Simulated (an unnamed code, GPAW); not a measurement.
**NaNiCl3 (model structure): what the settings do to the optical spectrum**

How far do the settings move the optical read-outs of NaNiCl3 (model structure)? The structure is a model built here, which may or may not match a known phase. It was built so: All F replaced by Cl and K replaced by Na in the Pm-3m structure of KNiF3. The cell is first relaxed with the unnamed code.

Program: GPAW 26.7.0. Level of theory: DFT, RPBE, plane-wave PAW (GPAW data sets), scalar-relativistic, RPA, optical limit. Results are calculated unless marked as measured.

## (1) Set-up

Symmetry: Pm-3m, No. 221, cubic system. Conventional cell: a = 4.708 Å, b = 4.708 Å, c = 4.708 Å, α = 90.00°, β = 90.00°, γ = 90.00°. Ni has 6 Cl at 2.35 Å nearest. Nearest to Cl lie 2 Ni at 2.35 Å and 4 Na at 3.33 Å. Nearest to Na lie 12 Cl at 3.33 Å. All F replaced by Cl and K replaced by Na in the Pm-3m structure of KNiF3. Farther neighbours and most contacts between anions are not listed.

## (2) Relaxation

Spectra hang on bond lengths, so the cell is first brought to its minimum.

This step: DFT, RPBE, plane-wave PAW, default files, scalar-relativistic, relaxation (unnamed code).

Input file input.yaml:

```yaml
crystal:
  lattice:
    - [4.70843373, 0.0, 0.0]
    - [0.0, 4.70843373, 0.0]
    - [0.0, 0.0, 4.70843373]
  atoms:
    - { symbol: Ni, position: [0.5, 0.5, 0.5], spin: 1.0 }
    - { symbol: Cl, position: [0.5, 0.0, 0.5] }
    - { symbol: Cl, position: [0.0, 0.5, 0.5] }
    - { symbol: Cl, position: [0.5, 0.5, 0.0] }
    - { symbol: Na, position: [0.0, 0.0, 0.0] }
magnetization:
  spin_polarized: true
kpoints:
  mp_grid: { grid: [5, 5, 5] }
scf:
  occupations: { method: fermi_dirac, width: 0.05 }
hamiltonian:
  xc: rpbe
output:
  forces: true
  stress: true
relax:
  f_tol: 0.02
  max_steps: 50
  cell: {}
```

On the command line:

```
dft run input.yaml --threads 1 --pin off --max-ram 4096MiB --backend cpu --events-out ev --progress --plain --runs-dir out
```

Numbers of over 12 decimals in the logs are rounded to 6 here.

Log:

```text
Engine: dft, x86_64-unknown-linux-gnu
Pseudopotentials: kind: paw
Pseudopotential: Ni, paw, valence charge 18, recommended cutoff 420 eV (normal), Ni.paw
Pseudopotential: Cl, paw, valence charge 7, recommended cutoff 420 eV (normal), Cl.paw
Pseudopotential: Na, paw, valence charge 9, recommended cutoff 420 eV (normal), Na.paw
Functional definition: RPBE
[...]
cell:  # Å, volume = 112.8453 Å³
    - [4.832381, 0, 0]
    - [0, 4.832381, 0]
    - [0, 0, 4.832381]
  atoms:
    - { symbol: Ni, position: [0.5, 0.5, 0.5] }
    - { symbol: Cl, position: [0.5, 0, 0.5] }
    - { symbol: Cl, position: [0, 0.5, 0.5] }
    - { symbol: Cl, position: [0.5, 0.5, 0] }
    - { symbol: Na, position: [0, 0, 0] }
[key lines of the parts left out:]
SCF converged after 19 iterations
Magnetization: 1.1635 μB (24.5818 up, 23.4182 down)
Free energy (F): -10588.249281 eV
Fermi energy:    3.924474 eV
P = ⅓ Tr σ = -0.0340 GPa (-0.340 kbar)
```

It took 13 s on 1 thread of Intel Xeon 6975P-C (Granite Rapids), shared host; peak memory 0.47 GiB.

The steps of the relaxation:

| step | energy less that of the first step (eV) | largest force component (eV/Å) | pressure (GPa) | volume (Å³) |
| --- | --- | --- | --- | --- |
| 1 | 0.0000 | 0.0000 | 2.98 | 104.38 |
| 2 | -0.0502 | 0.0000 | 1.68 | 107.93 |
| 3 | -0.0742 | 0.0000 | -0.03 | 112.85 |
| 4* | -0.0752 | 0.0000 | -0.03 | 112.85 |

Relaxation steps marked * repeat the geometry before them on a plane-wave basis chosen anew for their cell, so energy and pressure can jump there.

Forces are held to the 48 operations that the run works with; a distortion that breaks them can't arise in this run.

| conventional cell, symmetrised | before | after | change |
| --- | --- | --- | --- |
| a (Å) | 4.708 | 4.832 | +2.6 % |
| b (Å) | 4.708 | 4.832 | +2.6 % |
| c (Å) | 4.708 | 4.832 | +2.6 % |
| volume (Å³/atom) | 20.88 | 22.57 | +8.1 % |

Final coordinates:

```xyz
5
Lattice="4.8324 0.0000 0.0000 0.0000 4.8324 0.0000 0.0000 0.0000 4.8324" Properties=species:S:1:pos:R:3 pbc="T T T"
Ni    2.4162    2.4162    2.4162
Cl    2.4162    0.0000    2.4162
Cl    0.0000    2.4162    2.4162
Cl    2.4162    2.4162    0.0000
Na    0.0000    0.0000    0.0000
```

The relaxation ends with a pressure of -0.03 GPa.

## (3) Ground state

First the ground state: is it a metal or has it a gap?

This step: DFT, RPBE, plane-wave PAW (GPAW data sets), scalar-relativistic, ground state (GPAW 26.7.0).

Input file gs.py:

```python
from ase import Atoms
from ase.dft.bandgap import bandgap
from gpaw import GPAW, PW, FermiDirac

atoms = Atoms(['Ni', 'Cl', 'Cl', 'Cl', 'Na'],
              cell=[[4.832380798900, 0.000000000000, 0.000000000000],
                    [0.000000000000, 4.832380798900, 0.000000000000],
                    [0.000000000000, 0.000000000000, 4.832380798900]],
              scaled_positions=[[0.500000000000, 0.500000000000, 0.500000000000],
                                [0.500000000000, 1.000000000000, 0.500000000000],
                                [1.000000000000, 0.500000000000, 0.500000000000],
                                [0.500000000000, 0.500000000000, 1.000000000000],
                                [0.000000000000, 0.000000000000, 1.000000000000]],
              pbc=[True, True, True])
atoms.set_initial_magnetic_moments([1.0, 0.0, 0.0, 0.0, 0.0])
atoms.calc = GPAW(mode=PW(400), xc='RPBE', kpts={'size': (5, 5, 5), 'gamma': True},
                  occupations=FermiDirac(0.05), maxiter=150, txt='gs.txt')
print('energy (eV)', atoms.get_potential_energy())
print('Fermi level (eV)', atoms.calc.get_fermi_level())
print('valence electrons', atoms.calc.get_number_of_electrons())
print('gap (eV)', bandgap(atoms.calc, output=None)[0])
print('direct gap (eV)', bandgap(atoms.calc, direct=True, output=None)[0])
print('moments', atoms.get_magnetic_moments().round(3).tolist())
atoms.calc.write('gs.gpw')
```

On the command line:

```
OMP_NUM_THREADS=1 python gs.py
```

Log:

```text
__  _  _
 | _ |_)|_||  |
 |__||  | ||/\| - 26.7.0

Versions:
  Python: 3.12.14
  ASE:    3.29.0
  Numpy:  2.5.5
  Scipy:  1.18.1
  Libxc:  7.0.0

Input parameters:
  mode=PW(ecut=400.0),
  kpts=MonkhorstPack(size=(5, 5, 5), gamma=True),
  maxiter=150,
  occupations=Occupations(name='fermi-dirac', width=0.05, fixmagmom=False),
  xc=XC(name='RPBE')

Diagonalizing LCAO Hamiltonian
Converting LCAO to pw mode
[...]
|         16 |         0.184 |     1.000 |         0.530 |     1.000 |
[...]
|         29 |        12.857 |     0.000 |        12.865 |     0.000 |
|         30 |        12.857 |     0.000 |        12.865 |     0.000 |

No gap
No difference between direct/indirect transitions

--- standard output ---
energy (eV) -17.251201
Fermi level (eV) 2.073540
valence electrons 44.0
gap (eV) 0.0
direct gap (eV) 0.0
moments [1.0, 0.026, 0.026, 0.026, -0.0]
[key lines of the parts left out:]
Converged in 14 steps
Free energy:     -17.256763
dipole moment: (-22.598562, -22.598562, -22.598562)  # |e|*Ang
```

This step gave:

| Property | Result |
| --- | --- |
| energy | -17.25 eV |
| Fermi energy | 2.074 eV |
| electrons | 44 |
| site moments | 1, 0.026, 0.026, 0.026, 0 μB |

There are states at the Fermi level within the smearing, so the occupations stay smeared and the carriers get a Drude term.

## (4) Bands for the response

The response needs many more empty bands than the density does.

This step: DFT, RPBE, plane-wave PAW (GPAW data sets), scalar-relativistic, bands at fixed density (GPAW 26.7.0).

Input file nscf.py:

```python
from ase.dft.bandgap import bandgap
from gpaw import GPAW, FermiDirac

calc = GPAW('gs.gpw').fixed_density(kpts={'size': (8, 8, 8), 'gamma': True}, nbands=66, convergence={'bands': 60},
                                    occupations=FermiDirac(0.05), txt='nscf.txt')
print('gap (eV)', bandgap(calc, output=None)[0])
print('direct gap (eV)', bandgap(calc, direct=True, output=None)[0])
print('top band over the Fermi level (eV)', min(calc.get_eigenvalues(kpt=k)[59] for k in range(len(calc.get_ibz_k_points()))) - calc.get_fermi_level())
calc.write('full.gpw', mode='all')
```

On the command line:

```
OMP_NUM_THREADS=1 python nscf.py
```

Log:

```text
Diagonalizing LCAO Hamiltonian
Converting LCAO to pw mode
convergence criteria:
- Maximum integral of absolute [eigenst]ate change: 4e-08 eV^2 / valence electron
maximum number of iterations: 150

SCF iterations
|iter     |      energy | eigst |  dens |  magmom |
|iter:   1||             | +3.20 |       |  +1.1632|
|iter:   2||             | +2.20 |       |  +1.1632|
|iter:   3||             | +1.24 |       |  +1.1632|
[...]
|iter:  17||             | -6.90 |       |  +1.1632|
|iter:  18||             | -7.19 |       |  +1.1632|
|iter:  19||             | -7.47c|       |  +1.1632|
SCF steps: 19
  __  _  _
 | _ |_)|_||  |
 |__||  | ||/\| - 26.7.0

Versions:
  Python: 3.12.14
  ASE:    3.29.0
  Numpy:  2.5.5
  Scipy:  1.18.1
  Libxc:  7.0.0

Input parameters:
  mode=PW(ecut=400.0),
  convergence={'bands': 60},
  gpts=array([24, 24, 24]),
  kpts=MonkhorstPack(size=(8, 8, 8), gamma=True),
  maxiter=150,
  nbands=66,
  occupations=Occupations(name='fermi-dirac', width=0.05, fixmagmom=False),
  parallel={},
  xc=XC(name='RPBE')

--- standard output ---
gap (eV) 0.0
direct gap (eV) 0.0
top band over the Fermi level (eV) 23.757578
```

## (5) Dielectric function, RPA

Transitions between filled and empty bands, summed over the zone, give the optical response, so mesh, band count and broadening shape it.

The induced potential is part of this response.

This step: DFT, RPBE, plane-wave PAW (GPAW data sets), scalar-relativistic, RPA, optical limit (GPAW 26.7.0).

Input file df.py:

```python
from gpaw.response.df import DielectricFunction

df = DielectricFunction('full.gpw', frequencies={'type': 'nonlinear', 'domega0': 0.03, 'omega2': 8},
                        ecut=50,
                        eta=0.1,
                        nbands=60,
                        rate=0.1,
                        txt='df.txt')
for direction in ['x']:
    df.get_dielectric_function(xc='RPA', direction=direction, filename=f'df_{direction}.csv')
```

On the command line:

```
OMP_NUM_THREADS=1 python df.py
```

Log:

```text
Using integrator: PointIntegrator
NonLinearFrequencyDescriptor(from 0.000 to 90.926 eV, 532 points)
Nonperiodic BCs:  [False False False]
Using integrator: PointIntegrator
NonLinearFrequencyDescriptor(from 0.000 to 90.926 eV, 532 points)
Nonperiodic BCs:  [False False False]
Using integrator: PointIntegrator

Calculating chi0 body with:
    Ground state adapter containing:
    Number of spins: 2
    Number of kpoints: 512
    Number of irreducible kpoints: 35
    Number of completely occupied states: 18
    Number of partially occupied states: 23

[...]
Integral kind: spectral function wings

Calculating drude chi0 with:
    Number of frequency points:532
    Plasma frequency decay rate: 0.1 eV

    Ground state adapter containing:
    Number of spins: 2
    Number of kpoints: 512
    Number of irreducible kpoints: 35
    Number of completely occupied states: 18
    Number of partially occupied states: 23

Symmetries of q_c:
    Direct symmetries (Uq -> q): 48
    Indirect symmetries (TUq -> q): 0
In total 48 allowed symmetries.

35 groups of equivalent kpoints. 93.1640625% reduction.

Integral kind: intraband
Plasma frequency:
[[2.4-0.j 0. +0.j 0. +0.j]
 [0. +0.j 2.4-0.j 0. +0.j]
 [0. +0.j 0. +0.j 2.4-0.j]]
```

The Im ε, E ∥ x has structure finer than the step of the table below, so its rows give means over 0.5 eV, whole bins alone (the curve runs from 0.305 to 23.7 eV). Peaks (eV: height): 3.98: 1.72, 4.52: 1.85, 5.77: 1.71, 8.96: 2.55, 10.52: 2.83.

Sum at mesh points, not converged in k. Im ε, E ∥ x against photon energy; means over each step:

photon energy (eV), Im ε, E ∥ x and a bar from the least value:
```
      1.0        3.2 ##############################
      1.5        1.4 ##########
      2.0        1.4 ##########
      2.5        1.0 ######
      3.0        0.6 ##
      3.5        0.6 #
      4.0        1.4 ##########
      4.5        1.5 ###########
      5.0        1.3 #########
      5.5        1.4 ###########
      6.0        1.4 ##########
      6.5        1.2 ########
      7.0        1.1 #######
      7.5        1.4 ##########
      8.0        1.7 #############
      8.5        2.2 ###################
      9.0        2.5 ######################
      9.5        2.4 #####################
     10.0        2.5 ######################
     10.5        2.8 #########################
     11.0        2.3 #####################
     11.5        1.9 ###############
     12.0        1.7 #############
     12.5        1.7 ##############
     13.0        1.5 ############
     13.5        1.2 #########
     14.0        1.2 ########
     14.5        1.0 ######
     15.0        1.0 ######
     15.5        1.1 ########
     16.0        1.2 ########
     16.5        1.1 #######
     17.0        0.9 #####
     17.5        1.0 ######
     18.0        0.9 #####
     18.5        0.6 ##
     19.0        0.6 ##
     19.5        0.6 #
     20.0        0.5 #
     20.5        0.5 #
     21.0        0.6 #
     21.5        0.5 #
     22.0        0.5 #
     22.5        0.5 #
     23.0        0.4
```

## (6) Fewer bands

Transitions reach only as high as the empty bands summed, and the bands left out also lower the static response.

Edit df.py of step 5 so:

```diff
@@ -5,3 +5,3 @@
                         eta=0.1,
-                        nbands=60,
+                        nbands=34,
                         rate=0.1,
```

On the command line:

```
OMP_NUM_THREADS=1 python df.py
```

Log:

```text
Using integrator: PointIntegrator
NonLinearFrequencyDescriptor(from 0.000 to 77.231 eV, 516 points)
Nonperiodic BCs:  [False False False]
Using integrator: PointIntegrator
NonLinearFrequencyDescriptor(from 0.000 to 77.231 eV, 516 points)
Nonperiodic BCs:  [False False False]
Using integrator: PointIntegrator

Calculating chi0 body with:
    Ground state adapter containing:
    Number of spins: 2
    Number of kpoints: 512
    Number of irreducible kpoints: 35
    Number of completely occupied states: 18
    Number of partially occupied states: 23

[...]
Integral kind: spectral function wings

Calculating drude chi0 with:
    Number of frequency points:516
    Plasma frequency decay rate: 0.1 eV

    Ground state adapter containing:
    Number of spins: 2
    Number of kpoints: 512
    Number of irreducible kpoints: 35
    Number of completely occupied states: 18
    Number of partially occupied states: 23

Symmetries of q_c:
    Direct symmetries (Uq -> q): 48
    Indirect symmetries (TUq -> q): 0
In total 48 allowed symmetries.

35 groups of equivalent kpoints. 93.1640625% reduction.

Integral kind: intraband
Plasma frequency:
[[2.4-0.j 0. +0.j 0. +0.j]
 [0. +0.j 2.4-0.j 0. +0.j]
 [0. +0.j 0. +0.j 2.4-0.j]]
```

This step gave:

| Quantity | Value |
| --- | --- |
| centre of weight of the strongest loss peak in the window | 1.606 eV |

The runs together. Table of Im ε by photon energy; read off at these points:

| photon energy (eV) | base run | fewer bands |
| --- | --- | --- |
| 0.50 | 14.9 | 14.9 |
| 1.00 | 2.64 | 2.64 |
| 1.50 | 1.39 | 1.38 |
| 2.00 | 1.46 | 1.45 |
| 2.50 | 1.01 | 0.997 |
| 3.00 | 0.614 | 0.607 |
| 3.50 | 0.478 | 0.471 |
| 4.00 | 1.68 | 1.66 |
| 4.50 | 1.84 | 1.81 |
| 5.00 | 1.28 | 1.27 |
| 5.50 | 1.55 | 1.55 |
| 5.77 | 1.71 | 1.71 |
| 6.00 | 1.32 | 1.32 |
| 6.50 | 1.26 | 1.25 |
| 7.00 | 1.16 | 1.16 |
| 7.50 | 1.41 | 1.40 |
| 8.00 | 1.62 | - |
| 8.50 | 2.13 | - |
| 9.00 | 2.55 | - |
| 9.50 | 2.35 | - |
| 10.00 | 2.45 | - |
| 10.50 | 2.83 | - |
| 11.00 | 2.41 | - |
| 11.50 | 1.82 | - |
| 12.00 | 1.60 | - |
| 12.34 | 1.82 | - |
| 12.50 | 1.72 | - |
| 13.00 | 1.51 | - |
| 13.50 | 1.17 | - |
| 14.00 | 1.15 | - |
| 14.50 | 0.994 | - |
| 15.00 | 0.991 | - |
| 15.50 | 1.13 | - |
| 16.00 | 1.18 | - |
| 16.50 | 1.08 | - |
| 17.00 | 0.839 | - |
| 17.50 | 1.03 | - |
| 18.00 | 0.855 | - |
| 18.50 | 0.606 | - |
| 19.00 | 0.630 | - |
| 19.50 | 0.567 | - |
| 20.00 | 0.522 | - |
| 20.50 | 0.496 | - |
| 21.00 | 0.576 | - |
| 21.50 | 0.492 | - |
| 22.00 | 0.517 | - |
| 22.50 | 0.488 | - |
| 23.00 | 0.436 | - |
| 23.50 | 0.408 | - |

## (7) Broadening, 0.02 eV

The broadening is typed; it stands in for lifetimes and for the finite mesh, and it sets peak heights.

Edit df.py of step 6 so:

```diff
@@ -4,4 +4,4 @@
                         ecut=50,
-                        eta=0.1,
-                        nbands=34,
+                        eta=0.02,
+                        nbands=60,
                         rate=0.1,
```

On the command line:

```
OMP_NUM_THREADS=1 python df.py
```

Log:

```text
Using integrator: PointIntegrator
NonLinearFrequencyDescriptor(from 0.000 to 90.926 eV, 532 points)
Nonperiodic BCs:  [False False False]
Using integrator: PointIntegrator
NonLinearFrequencyDescriptor(from 0.000 to 90.926 eV, 532 points)
Nonperiodic BCs:  [False False False]
Using integrator: PointIntegrator

Calculating chi0 body with:
    Ground state adapter containing:
    Number of spins: 2
    Number of kpoints: 512
    Number of irreducible kpoints: 35
    Number of completely occupied states: 18
    Number of partially occupied states: 23

[...]
Integral kind: spectral function wings

Calculating drude chi0 with:
    Number of frequency points:532
    Plasma frequency decay rate: 0.1 eV

    Ground state adapter containing:
    Number of spins: 2
    Number of kpoints: 512
    Number of irreducible kpoints: 35
    Number of completely occupied states: 18
    Number of partially occupied states: 23

Symmetries of q_c:
    Direct symmetries (Uq -> q): 48
    Indirect symmetries (TUq -> q): 0
In total 48 allowed symmetries.

35 groups of equivalent kpoints. 93.1640625% reduction.

Integral kind: intraband
Plasma frequency:
[[2.4-0.j 0. +0.j 0. +0.j]
 [0. +0.j 2.4-0.j 0. +0.j]
 [0. +0.j 0. +0.j 2.4-0.j]]
```

This step gave:

```
centre of weight of the strongest loss peak in the window : 19.25 eV
```

The Im ε has structure finer than the step of the table below, so its rows give means over 0.5 eV, whole bins alone (the curve runs from 0.305 to 23.7 eV). Peaks (eV: height): base run 3.98: 1.72, 4.52: 1.85, 5.77: 1.71, 8.96: 2.55, 10.52: 2.83; broadening, 0.02 eV 0.46: 22.4, 0.62: 19.3, 10.45: 3.11.

The runs together. Im ε against photon energy; means over each step:

| photon energy (eV) | base run | broadening, 0.02 eV |
| --- | --- | --- |
| 1.0 | 3.23 | 2.72 |
| 1.5 | 1.40 | 1.31 |
| 2.0 | 1.38 | 1.45 |
| 2.5 | 0.985 | 0.953 |
| 3.0 | 0.621 | 0.598 |
| 3.5 | 0.560 | 0.395 |
| 4.0 | 1.40 | 1.54 |
| 4.5 | 1.48 | 1.51 |
| 5.0 | 1.27 | 1.27 |
| 5.5 | 1.44 | 1.45 |
| 6.0 | 1.40 | 1.49 |
| 6.5 | 1.18 | 1.16 |
| 7.0 | 1.13 | 1.07 |
| 7.5 | 1.39 | 1.38 |
| 8.0 | 1.68 | 1.68 |
| 8.5 | 2.18 | 2.25 |
| 9.0 | 2.46 | 2.55 |
| 9.5 | 2.37 | 2.40 |
| 10.0 | 2.49 | 2.50 |
| 10.5 | 2.76 | 2.90 |
| 11.0 | 2.35 | 2.38 |
| 11.5 | 1.87 | 1.85 |
| 12.0 | 1.69 | 1.64 |
| 12.5 | 1.75 | 1.82 |
| 13.0 | 1.54 | 1.55 |
| 13.5 | 1.23 | 1.19 |
| 14.0 | 1.15 | 1.16 |
| 14.5 | 1.02 | 0.994 |
| 15.0 | 1.03 | 1.01 |
| 15.5 | 1.15 | 1.16 |
| 16.0 | 1.18 | 1.21 |
| 16.5 | 1.05 | 1.06 |
| 17.0 | 0.869 | 0.832 |
| 17.5 | 1.00 | 1.04 |
| 18.0 | 0.858 | 0.872 |
| 18.5 | 0.644 | 0.612 |
| 19.0 | 0.626 | 0.627 |
| 19.5 | 0.562 | 0.552 |
| 20.0 | 0.520 | 0.511 |
| 20.5 | 0.509 | 0.495 |
| 21.0 | 0.569 | 0.584 |
| 21.5 | 0.495 | 0.484 |
| 22.0 | 0.507 | 0.512 |
| 22.5 | 0.492 | 0.493 |
| 23.0 | 0.437 | 0.431 |

(Part 1 of 2 ends here.)

[Machine, clock and banner lines and Python warnings are left out of the logs.]

[Logs are printed without paths, hosts, clocks, repeated set-up lines and the standing remarks that a program may print on its own settings, such as how far it seeks lower states.]

[Hosts, paths, dates, database ids (printed as entryN), source tags and the programs' standing remarks are cut or masked in the printed files.]
